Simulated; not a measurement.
# H_i (bond centre, by O) (−1) in a 72-atom cell of ZnO (P6_3mc)

Aim: the structure, spin and electronic states of H_i (bond centre, by O) in ZnO (P6_3mc) with charge −1. The model is a cell of 72 host atoms with 1 H put in.

Program: an electronic-structure code. Level of theory: plane-wave PAW DFT, r2SCAN; relaxation and single points of a defect supercell at fixed charge in a uniform background. Results are calculated unless marked as measured.

### 1. The starting structure

The cell holds 73 atoms: 36 Zn, 36 O and 1 H. Its edges and angles: a = 9.705 Å, b = 9.705 Å, c = 10.424 Å, α = 90.0°, β = 90.0°, γ = 120.0°. It derives from ZnO (space group P6_3mc). Nearest the centre at fractional (0.500, 0.333, 0.470): H73 at 0.00 Å, Zn30 at 0.99 Å, O35 at 0.99 Å, O32 at 2.47 Å, Zn33 at 2.47 Å, O27 at 2.49 Å, O3 at 2.49 Å, Zn62 at 2.49 Å. The cell carries charge −1.

Known beforehand: the electronic dielectric constant, (5.30, 5.30, 5.34), and the static one, (10.07, 10.07, 10.93), from a response run on this crystal (DFPT, PBEsol) at that run's own cell.

The cell's shortest repeat is 9.7 Å.

### 2. Relaxation, r2SCAN

Random displacements of about 0.05 Å break the site symmetry at the start, so that the relaxation can reach a distorted minimum if there is one. Forces are taken at one point at (¼, ¼, ¼). The cell holds 1 electron more than the neutral one, with a uniform background that keeps it neutral on the whole.

Input file qm1.relax/input.yaml:

```yaml
crystal:
  lattice:
    - [9.70468648, 0.0, 0.0]
    - [-4.85234324, 8.40450503, 0.0]
    - [0.0, 0.0, 10.424417]
  atoms:
    - { symbol: Zn, position: [0.22222222, 0.11111111, 0.25020876] }
    - { symbol: Zn, position: [0.11111111, 0.22222222, 0.00020876] }
    - { symbol: O, position: [0.22222222, 0.11111111, 0.43994624] }
    - { symbol: O, position: [0.11111111, 0.22222222, 0.18994624] }
    - { symbol: Zn, position: [0.22222222, 0.11111111, 0.75020876] }
    - { symbol: Zn, position: [0.11111111, 0.22222222, 0.50020876] }
    - { symbol: O, position: [0.22222222, 0.11111111, 0.93994624] }
    - { symbol: O, position: [0.11111111, 0.22222222, 0.68994624] }
    - { symbol: Zn, position: [0.22222222, 0.44444444, 0.25020876] }
    - { symbol: Zn, position: [0.11111111, 0.55555556, 0.00020876] }
    - { symbol: O, position: [0.22222222, 0.44444444, 0.43994624] }
    - { symbol: O, position: [0.11111111, 0.55555556, 0.18994624] }
    - { symbol: Zn, position: [0.22222222, 0.44444444, 0.75020876] }
    - { symbol: Zn, position: [0.11111111, 0.55555556, 0.50020876] }
    - { symbol: O, position: [0.22222222, 0.44444444, 0.93994624] }
    - { symbol: O, position: [0.11111111, 0.55555556, 0.68994624] }
    - { symbol: Zn, position: [0.22222222, 0.77777778, 0.25020876] }
    - { symbol: Zn, position: [0.11111111, 0.88888889, 0.00020876] }
    - { symbol: O, position: [0.22222222, 0.77777778, 0.43994624] }
    - { symbol: O, position: [0.11111111, 0.88888889, 0.18994624] }
    - { symbol: Zn, position: [0.22222222, 0.77777778, 0.75020876] }
    - { symbol: Zn, position: [0.11111111, 0.88888889, 0.50020876] }
    - { symbol: O, position: [0.22222222, 0.77777778, 0.93994624] }
    - { symbol: O, position: [0.11111111, 0.88888889, 0.68994624] }
    - { symbol: Zn, position: [0.55555556, 0.11111111, 0.25020876] }
    - { symbol: Zn, position: [0.44444444, 0.22222222, 0.00020876] }
    - { symbol: O, position: [0.55555556, 0.11111111, 0.43994624] }
    - { symbol: O, position: [0.44444444, 0.22222222, 0.18994624] }
    - { symbol: Zn, position: [0.55555556, 0.11111111, 0.75020876] }
    - { symbol: Zn, position: [0.44444444, 0.22222222, 0.50020876] }
    - { symbol: O, position: [0.55555556, 0.11111111, 0.93994624] }
    - { symbol: O, position: [0.44444444, 0.22222222, 0.68994624] }
    - { symbol: Zn, position: [0.55555556, 0.44444444, 0.25020876] }
    - { symbol: Zn, position: [0.44444444, 0.55555556, 0.00020876] }
    - { symbol: O, position: [0.55555556, 0.44444444, 0.43994624] }
    - { symbol: O, position: [0.44444444, 0.55555556, 0.18994624] }
    - { symbol: Zn, position: [0.55555556, 0.44444444, 0.75020876] }
    - { symbol: Zn, position: [0.44444444, 0.55555556, 0.50020876] }
    - { symbol: O, position: [0.55555556, 0.44444444, 0.93994624] }
    - { symbol: O, position: [0.44444444, 0.55555556, 0.68994624] }
    - { symbol: Zn, position: [0.55555556, 0.77777778, 0.25020876] }
    - { symbol: Zn, position: [0.44444444, 0.88888889, 0.00020876] }
    - { symbol: O, position: [0.55555556, 0.77777778, 0.43994624] }
    - { symbol: O, position: [0.44444444, 0.88888889, 0.18994624] }
    - { symbol: Zn, position: [0.55555556, 0.77777778, 0.75020876] }
    - { symbol: Zn, position: [0.44444444, 0.88888889, 0.50020876] }
    - { symbol: O, position: [0.55555556, 0.77777778, 0.93994624] }
    - { symbol: O, position: [0.44444444, 0.88888889, 0.68994624] }
    - { symbol: Zn, position: [0.88888889, 0.11111111, 0.25020876] }
    - { symbol: Zn, position: [0.77777778, 0.22222222, 0.00020876] }
    - { symbol: O, position: [0.88888889, 0.11111111, 0.43994624] }
    - { symbol: O, position: [0.77777778, 0.22222222, 0.18994624] }
    - { symbol: Zn, position: [0.88888889, 0.11111111, 0.75020876] }
    - { symbol: Zn, position: [0.77777778, 0.22222222, 0.50020876] }
    - { symbol: O, position: [0.88888889, 0.11111111, 0.93994624] }
    - { symbol: O, position: [0.77777778, 0.22222222, 0.68994624] }
    - { symbol: Zn, position: [0.88888889, 0.44444444, 0.25020876] }
    - { symbol: Zn, position: [0.77777778, 0.55555556, 0.00020876] }
    - { symbol: O, position: [0.88888889, 0.44444444, 0.43994624] }
    - { symbol: O, position: [0.77777778, 0.55555556, 0.18994624] }
    - { symbol: Zn, position: [0.88888889, 0.44444444, 0.75020876] }
    - { symbol: Zn, position: [0.77777778, 0.55555556, 0.50020876] }
    - { symbol: O, position: [0.88888889, 0.44444444, 0.93994624] }
    - { symbol: O, position: [0.77777778, 0.55555556, 0.68994624] }
    - { symbol: Zn, position: [0.88888889, 0.77777778, 0.25020876] }
    - { symbol: Zn, position: [0.77777778, 0.88888889, 0.00020876] }
    - { symbol: O, position: [0.88888889, 0.77777778, 0.43994624] }
    - { symbol: O, position: [0.77777778, 0.88888889, 0.18994624] }
    - { symbol: Zn, position: [0.88888889, 0.77777778, 0.75020876] }
    - { symbol: Zn, position: [0.77777778, 0.88888889, 0.50020876] }
    - { symbol: O, position: [0.88888889, 0.77777778, 0.93994624] }
    - { symbol: O, position: [0.77777778, 0.88888889, 0.68994624] }
    - { symbol: H, position: [0.5, 0.333333, 0.470078] }
  host:
    repeats: [3, 3, 2]
    atoms:
      - { symbol: Zn, position: [0.66666667, 0.33333333, 0.50041752] }
      - { symbol: Zn, position: [0.33333333, 0.66666667, 0.00041752] }
      - { symbol: O, position: [0.66666667, 0.33333333, 0.87989248] }
      - { symbol: O, position: [0.33333333, 0.66666667, 0.37989248] }
total_charge: -1
basis:
  ecutwfc: 500
  xc_grid: 2
hamiltonian:
  xc: r2scan
  pseudopotentials: { kind: paw, paw: { folder: soft_1 } }
kpoints:
  mp_grid: { grid: [1, 1, 1], shift: [0.25, 0.25, 0.25] }
scf:
  occupations: { method: fixed }
  max_iter: 60
output:
  forces: true
  charged_corrections:
    epsilon: [5.3, 5.3, 5.34]
    static_epsilon: [10.07, 10.07, 10.93]
    defect_position: [0.5, 0.333333, 0.470078]
relax:
  f_tol: 0.02
  max_steps: 80
  random_displacement: { amplitude: 0.05, seed: 8940 }
checkpoint:
  write: "../qm1.relax.run"
  compress: false
  write_wavefunctions: true
  write_every: 100000
```

The run is started by

```console
$ dft run input.yaml --threads 8 --pin off --max-ram 15073MiB --backend cpu --events-out ev --progress --plain --runs-dir out
```

Numbers of over 12 decimals in the logs are rounded to 6 here.

What it wrote:

```text
[... repeated set-up lines and file paths are left out, and long positions are rounded to six places ...]
Engine: dft, aarch64-unknown-linux-gnu
Pseudopotentials: kind: paw
Pseudopotential: Zn, paw, valence charge 12, recommended cutoff 500 eV (meta_gga), soft_1/Zn.paw
Pseudopotential: O, paw, valence charge 6, recommended cutoff 500 eV (meta_gga), soft_1/O.paw
Pseudopotential: H, paw, valence charge 1, recommended cutoff 500 eV (meta_gga), soft_1/H.paw
Functional definition: r2SCAN
  parameter k0 = 0.174
  parameter k1 = 0.065
  parameter a1 = 4.9479
  exchange = r2scan_x(k0 = k0, k1 = k1, a1 = a1)
  correlation = r2scan_c
Crystal: 73 atoms, lattice volume = 850.248 Å³
Basis set: ecut = 500 eV, 21561 PW (Γ), exchange–correlation on 144×144×160 points (8 copies of the dense FFT grid, shifted against one another)
Bands: 398, of which v1, the nominal top of the filled ones, is band 325 counted from 1 (324 counted from 0)
Symmetry: 1 space group operations
k-points: 1
Non-local potential: Zn, projectors of the file, l = 0: 2, l = 1: 2, l = 2: 3, l = 3: 1
Non-local potential: O, projectors of the file, l = 0: 2, l = 1: 2, l = 2: 1
Non-local potential: H, projectors of the file, l = 0: 2, l = 1: 1
PAW form: soft (Blöchl's): semilocal exchange-correlation on the pseudo side does not see the compensation charge
PAW frozen core: Zn, regenerated for the run's functional (the file was generated under x = pbe(κ = 0.804, μ = 0.219515), c = pbe(β = 0.066725))
PAW frozen core: O, regenerated for the run's functional (the file was generated under x = pbe(κ = 0.804, μ = 0.219515), c = pbe(β = 0.066725))
PAW one-centre angular grid: Zn, 590 points (default); XC on 160 Gauss nodes
PAW one-centre angular grid: O, 302 points (default); XC on 160 Gauss nodes
PAW one-centre angular grid: H, 302 points (default); XC on 160 Gauss nodes
Initial density: superposition of atomic densities (chi_scale 0.1, normalization cell, long waves kept (reshape's long-wave potential 0.07 eV rms))
Initial wavefunctions: pseudopotential atomic-orbital guess
Functional: x = r2scan, c = r2scan; τ floored in thin density (d = 2e-4 eV/Å³)
SCF iter   1: F=—  HF=-140231.460815 eV  |F-HF|=—  |Δ(HF+E_count)|=         —  Δρ=1.17e-1  dr2=6.15e1  dr2_τ=1.65e0  ethr=3.10e-3  ⟨swp⟩=5.0  Hψ=1663  notcnv=0  defer=71
preconditioner: auto → Resta (q_TF=auto, 2.609 Å⁻¹)  ε∞=5.8  [insulator: Δε(μ)=0.843 eV  Ē_g=14.887 eV  n_scr=242 (ndim 8)  ℏωp=32.5 eV  f_vac=0.000  ε∞_Penn≈5.8]
SCF iter   2: F=—  HF=-140217.287928 eV  |F-HF|=—  |Δ(HF+E_count)|=    1.42e1  Δρ=2.93e-2  dr2=5.99e0  dr2_τ=3.05e-1  ethr=3.10e-3  ⟨swp⟩=3.0  Hψ=1016  notcnv=0  defer=71
SCF iter   3: F=—  HF=-140216.716509 eV  |F-HF|=—  |Δ(HF+E_count)|=   5.71e-1  Δρ=2.04e-2  dr2=2.76e0  dr2_τ=6.80e-2  ethr=9.21e-4  ⟨swp⟩=2.0  Hψ=621  notcnv=0  defer=71
SCF iter   4: F=—  HF=-140216.730639 eV  |F-HF|=—  |Δ(HF+E_count)|=   1.41e-2  Δρ=7.73e-3  dr2=2.38e-1  dr2_τ=1.11e-2  ethr=4.24e-4  ⟨swp⟩=3.0  Hψ=836  notcnv=0  defer=71
SCF iter   5: F=—  HF=-140216.909043 eV  |F-HF|=—  |Δ(HF+E_count)|=   1.78e-1  Δρ=4.06e-3  dr2=1.19e-1  dr2_τ=9.63e-3  ethr=3.67e-5  ⟨swp⟩=3.0  Hψ=1051  notcnv=0  defer=71
SCF iter   6: F=—  HF=-140216.873075 eV  |F-HF|=—  |Δ(HF+E_count)|=   3.60e-2  Δρ=1.35e-3  dr2=9.16e-3  dr2_τ=1.50e-4  ethr=1.82e-5  ⟨swp⟩=3.0  Hψ=947  notcnv=0  defer=71
SCF iter   7: F=—  HF=-140216.876121 eV  |F-HF|=—  |Δ(HF+E_count)|=   3.05e-3  Δρ=5.80e-4  dr2=1.71e-3  dr2_τ=1.22e-4  ethr=1.41e-6  ⟨swp⟩=3.0  Hψ=808  notcnv=0  defer=71
SCF iter   8: F=—  HF=-140216.875759 eV  |F-HF|=—  |Δ(HF+E_count)|=   3.62e-4  Δρ=2.46e-4  dr2=3.14e-4  dr2_τ=1.01e-5  ethr=2.63e-7  ⟨swp⟩=3.0  Hψ=842  notcnv=0  defer=71
SCF iter   9: F=—  HF=-140216.875752 eV  |F-HF|=—  |Δ(HF+E_count)|=   6.26e-6  Δρ=6.62e-5  dr2=2.96e-5  dr2_τ=2.84e-6  ethr=4.84e-8  ⟨swp⟩=3.0  Hψ=661  notcnv=0  defer=71
SCF iter  10: F=-140216.875747 eV  HF=-140216.875751 eV  |F-HF|=4.44e-6  |Δ(HF+E_count)|=   1.50e-6  Δρ=3.48e-5  dr2=8.33e-6  dr2_τ=7.89e-7  ethr=1.54e-9  ⟨swp⟩=5.0  Hψ=1666  notcnv=0
SCF 1 converged in 10 iterations: F = -140216.875747 eV  dr2 = 8.33e-6
  greatest PAW one-centre occupation: 0.989 electrons in one spin orbital (limit 2), on the Zn atom at site 29 (counted from 0), in its partial waves of l = 2
relax step   1: F+E_penalty+E_count = -140216.87574653 eV  Δ(F+E_penalty+E_count) = +0.000e0 eV  max|allowed force component| = 2.096e1 eV/Å  Δτ_max = 0.0000 Å  (10 SCF iters, dr2 threshold 1.00e-5 eV, accepted)
[... the SCF cycles and remarks between the steps are left out from here to the last step ...]
relax step   2: F+E_penalty+E_count = -140220.02003702 eV  Δ(F+E_penalty+E_count) = -3.144e0 eV  max|allowed force component| = 1.017e1 eV/Å  Δτ_max = 0.1034 Å  (6 SCF iters, dr2 threshold 1.00e-4 eV, accepted)
relax step   3: F+E_penalty+E_count = -140221.56076701 eV  Δ(F+E_penalty+E_count) = -1.541e0 eV  max|allowed force component| = 5.449e0 eV/Å  Δτ_max = 0.2000 Å  (8 SCF iters, dr2 threshold 1.00e-4 eV, accepted)
relax step   4: F+E_penalty+E_count = -140222.27715206 eV  Δ(F+E_penalty+E_count) = -7.164e-1 eV  max|allowed force component| = 2.569e0 eV/Å  Δτ_max = 0.2000 Å  (6 SCF iters, dr2 threshold 1.00e-4 eV, accepted)
relax step   5: F+E_penalty+E_count = -140222.59766034 eV  Δ(F+E_penalty+E_count) = -3.205e-1 eV  max|allowed force component| = 4.347e-1 eV/Å  Δτ_max = 0.1825 Å  (6 SCF iters, dr2 threshold 1.00e-4 eV, accepted)
relax step   6: F+E_penalty+E_count = -140222.68327366 eV  Δ(F+E_penalty+E_count) = -8.561e-2 eV  max|allowed force component| = 2.767e-1 eV/Å  Δτ_max = 0.2000 Å  (8 SCF iters, dr2 threshold 1.18e-5 eV, accepted)
relax step   7: F+E_penalty+E_count = -140222.70966956 eV  Δ(F+E_penalty+E_count) = -2.640e-2 eV  max|allowed force component| = 2.523e-1 eV/Å  Δτ_max = 0.1930 Å  (8 SCF iters, dr2 threshold 4.79e-6 eV, accepted)
relax step   8: F+E_penalty+E_count = -140222.70290544 eV  Δ(F+E_penalty+E_count) = +6.764e-3 eV  max|allowed force component| = 3.175e-1 eV/Å  Δτ_max = 0.1253 Å  (7 SCF iters, dr2 threshold 2.58e-5 eV, rejected (line search))
relax step   9: F+E_penalty+E_count = -140222.72456934 eV  Δ(F+E_penalty+E_count) = -1.490e-2 eV  max|allowed force component| = 2.028e-1 eV/Å  Δτ_max = 0.0626 Å  (9 SCF iters, accepted)
relax step  10: F+E_penalty+E_count = -140222.72153708 eV  Δ(F+E_penalty+E_count) = +3.032e-3 eV  max|allowed force component| = 5.972e-1 eV/Å  Δτ_max = 0.0218 Å  (4 SCF iters, dr2 threshold 2.66e-5 eV, rejected (line search))
SCF iter   1: F=—  HF=-140222.724190 eV  |F-HF|=—  |Δ(HF+E_count)|=         —  Δρ=6.33e-4  dr2=1.72e-3  dr2_τ=4.72e-3  ethr=2.07e-6  ⟨swp⟩=5.0  Hψ=1226  notcnv=0  defer=71
SCF iter   2: F=—  HF=-140222.724913 eV  |F-HF|=—  |Δ(HF+E_count)|=   7.23e-4  Δρ=2.69e-4  dr2=2.01e-4  dr2_τ=3.91e-5  ethr=2.64e-7  ⟨swp⟩=3.0  Hψ=762  notcnv=0  defer=71
SCF iter   3: F=—  HF=-140222.724952 eV  |F-HF|=—  |Δ(HF+E_count)|=   3.89e-5  Δρ=1.08e-4  dr2=3.62e-5  dr2_τ=3.94e-6  ethr=3.10e-8  ⟨swp⟩=3.0  Hψ=656  notcnv=0  defer=68
SCF iter   4: F=—  HF=-140222.725659 eV  |F-HF|=—  |Δ(HF+E_count)|=   7.07e-4  Δρ=2.10e-5  dr2=2.94e-6  dr2_τ=1.49e-7  ethr=5.57e-9  ⟨swp⟩=3.0  Hψ=656  notcnv=0  defer=68
SCF iter   5: F=—  HF=-140222.725659 eV  |F-HF|=—  |Δ(HF+E_count)|=   4.81e-7  Δρ=9.15e-6  dr2=8.14e-7  dr2_τ=2.23e-8  ethr=4.53e-10  ⟨swp⟩=3.0  Hψ=831  notcnv=0  defer=68
SCF iter   6: F=—  HF=-140222.725659 eV  |F-HF|=—  |Δ(HF+E_count)|=   7.56e-8  Δρ=4.50e-6  dr2=1.98e-7  dr2_τ=1.16e-8  ethr=1.25e-10  ⟨swp⟩=3.0  Hψ=656  notcnv=0  defer=68
SCF iter   7: F=-140222.725659 eV  HF=-140222.725659 eV  |F-HF|=6.40e-9  |Δ(HF+E_count)|=   6.90e-9  Δρ=1.27e-6  dr2=2.04e-8  dr2_τ=7.97e-10  ethr=1.54e-11  ⟨swp⟩=4.0  Hψ=1341  notcnv=0
SCF 11 converged in 7 iterations: F = -140222.725659 eV  dr2 = 2.04e-8
relax step  11: F+E_penalty+E_count = -140222.72565868 eV  Δ(F+E_penalty+E_count) = -1.089e-3 eV  max|allowed force component| = 1.132e-2 eV/Å  Δτ_max = 0.0104 Å  (7 SCF iters, accepted)
NSCF: frozen V_eff on 1 k-points
the band table was solved once a step of the walk had ended and its energy, with any forces and stress, was formed, with the checks that follow a solve (1514 applications of the Hamiltonian). They found nothing against the state; [...]
iter 1 solved again at ethr=3.13e-12 eV; its pass at ethr=3.10e-3 eV (dr2=2.04e-8 eV) is discarded
SCF iter   1: F=—  HF=-140222.725659 eV  |F-HF|=—  |Δ(HF+E_count)|=         —  Δρ=1.27e-6  dr2=2.03e-8  dr2_τ=7.96e-10  ethr=3.13e-12  ⟨swp⟩=3.0  Hψ=1430  notcnv=0
SCF iter   2: F=-140222.725659 eV  HF=-140222.725659 eV  |F-HF|=2.12e-9  |Δ(HF+E_count)|=  3.78e-10  Δρ=7.78e-7  dr2=9.74e-9  dr2_τ=1.34e-10  ethr=3.13e-12  ⟨swp⟩=3.0  Hψ=1052  notcnv=0
SCF 12 converged in 2 iterations: F = -140222.725659 eV  dr2 = 9.74e-9
NSCF: frozen V_eff on 1 k-points
the band table was solved once a step of the walk had ended and its energy, with any forces and stress, was formed, with the checks that follow a solve (1118 applications of the Hamiltonian). They found nothing against the state; [...]
SCF converged after 2 iterations
Free energy (F): -140222.725659 eV
Harris-Foulkes:  -140222.725659 eV  (|F-HF|=2.12e-9)
Internal energy: -140222.725659 eV  (E = F + TS)
E sigma→0 (E₀):  -140222.725659 eV
Fermi energy:    9.462855 eV
--- Per-component energies (eV) ---
  E_band       = 861.347441
  E_kinetic    = 11382.293509
  E_local      = -80249.944034  (includes V_loc(G=0)·N_el)
  E_nonlocal   = 31813.672117
  E_hartree    = 30287.420269
  E_xc         = -5068.385790
  E_vxc        = -5519.782490  (∫ρ·V_xc dr)
  E_paw        = -75005.761740  (= ΣΔE_a)
  E_vpaw       = -17464.930378  (= ΣTr[D̂ρ^β])
  E_aug_tail   = 0.011606  (compensation charges beyond the density's cutoff)
  E_vtau       = 325.187716  (kinetic-family band-sum trace: ∫τ·v_τ [+ j·A + Jᵃ·Aᵃ] dr)
  E_ewald      = -53374.307509
  E_core_change = -7.724088  (= ΣΔE_core)
  E_smearing   = -0.000000  (= −TS)
  E_closure    = -0.000000  (closes the sum)
  E_deformation_potential = -14.165285  (in the stress; not in F)
  Σ components = -140222.725659   (vs F -140222.725659, Δ=0.00e0)
--- Forces (eV/Å), atoms counted from 1 ---
  atom   1  Zn    -0.00017208    -0.00074893    -0.00283995
  atom   2  Zn    -0.00112763     0.00182254    -0.00053689
  atom   3  O      0.00455497    -0.00159582     0.00553045
  [... 23 atoms left out ...]
  atom  27  O     -0.00402498    -0.00166203     0.00368899
  [... 2 atoms left out ...]
  atom  30  Zn    -0.00066519    -0.00014556    -0.00156592
  [... 1 atom left out ...]
  atom  32  O     -0.00032449     0.00007062    -0.00642770
  atom  33  Zn     0.00028364     0.00338824    -0.00225037
  [... 1 atom left out ...]
  atom  35  O     -0.00112545    -0.00493461     0.01016132
  [... 1 atom left out ...]
  atom  37  Zn     0.00058572     0.00035684     0.00223644
  atom  38  Zn    -0.00081728     0.00464519     0.00034003
  [... 23 atoms left out ...]
  atom  62  Zn     0.00197580     0.00300851     0.00147811
  [... 10 atoms left out ...]
  atom  73  H      0.00060019     0.00334022    -0.01133172
  max |Σ_I F_I| component: 3.24e-3 eV/Å
--- Charged-cell corrections in eV (Makov–Payne, q = -1.000 e, ε = [10.070, 10.070, 10.930]) ---
  F (periodic)     = -140222.725659  (uncorrected; the corrections below are reported, never added to it)
  E_corr1          = +0.209311  (monopole, q²α_M/2ε̄L, of the cell on which ε is isotropic)
  F Makov-Payne    = -140222.516347  (F + E_corr1; no measured alignment; for a localised charge, not one spread in a band: unchecked)
  no potential alignment in this run, which stands beside a crystal: run the host's input off dft write-host-input, and read the two finished runs by dft place-levels (neither reads a slab, a wire or a sheet, whose cell leaves a vacuum)
--- Band table (eV) ---
  k-point 0: bands = ["-14.0625", "-12.1129", "-12.0015", "-11.9578", [... 390 left out ...] "17.8123", "17.8409", "17.8633", "18.0631"]
--- Relaxed structure (11 steps of the walk, 9 accepted, 0 SCFs on fresh bases) ---
  F+E_penalty+E_count = -140222.72565868 eV   max|allowed force component| = 1.132e-2 eV/Å
  atoms:
    - { symbol: Zn, position: [0.225067, 0.114147, 0.249445] }
    - { symbol: Zn, position: [0.111057, 0.223879, 0.002550] }
    - { symbol: O, position: [0.219294, 0.107578, 0.440085] }
    [... 23 atoms left out ...]
    - { symbol: O, position: [0.556657, 0.108084, 0.440516] }
    [... 2 atoms left out ...]
    - { symbol: Zn, position: [0.405509, 0.143676, 0.529598] }
    [... 1 atom left out ...]
    - { symbol: O, position: [0.442111, 0.217827, 0.701399] }
    - { symbol: Zn, position: [0.560988, 0.454442, 0.228965] }
    [... 1 atom left out ...]
    - { symbol: O, position: [0.569684, 0.469057, 0.426840] }
    [... 1 atom left out ...]
    - { symbol: Zn, position: [0.555568, 0.444423, 0.751296] }
    - { symbol: Zn, position: [0.439682, 0.560259, 0.503160] }
    [... 23 atoms left out ...]
    - { symbol: Zn, position: [0.790330, 0.561050, 0.503740] }
    [... 10 atoms left out ...]
    - { symbol: H, position: [0.513161, 0.354864, 0.439249] }
```

It took 4 min on 8 threads of Arm Neoverse V1, shared host; peak memory 3 GiB.

Step by step:

```tsv
step	energy less that of the first step (eV)	largest force component (eV/Å)
1	0.0000	20.9552
2	-3.1443	10.1683
3	-4.6850	5.4490
4	-5.4014	2.5685
5	-5.7219	0.4347
6	-5.8075	0.2767
7	-5.8339	0.2524
8	-5.8272	0.3175
9	-5.8488	0.2028
10	-5.8458	0.5972
11	-5.8499	0.0113
```

Relaxation steps 8, 10 were tried and not accepted.

The atoms that moved most (Å, from the sites as typed, ahead of the random displacement, the mean shift of all atoms taken out):

```tsv
atom	dx	dy	dz	length
Zn30	-0.002	-0.664	0.305	0.730
H73	0.018	0.177	-0.323	0.369
O35	0.012	0.203	-0.138	0.246
Zn33	-0.001	0.080	-0.223	0.237
O32	-0.007	-0.041	0.118	0.125
Zn5	-0.064	-0.020	0.082	0.106
Zn62	0.089	0.042	0.035	0.105
Zn29	0.054	-0.021	0.080	0.099
```

The largest force component ends at 0.0113 eV/Å, within the tolerance of 0.02 eV/Å. The energy fell by 5.85 eV, counted from the randomly displaced start.

Neighbours of H73 at the end:

```tsv
atom	distance (Å)
O35	0.968
Zn30	2.009
Zn33	2.346
Zn62	2.512
Zn38	2.519
O27	2.632
O3	2.655
O28	2.798
```

[end of part 1 of 2]

[Logs are printed without paths, hosts, clocks, repeated set-up lines and the standing remarks that a program may print on its own settings, such as how far it seeks lower states.]

[Hosts, paths, dates, database ids (printed as entryN), source tags and the programs' standing remarks are cut or masked in the printed files.]

[A defect's name tells the site on which it was built; relaxed atoms can leave that site.]

[For some hosts the program warned that the k-mesh of the response run may be too coarse for force constants and the static dielectric constant; such warnings are not shown here.]
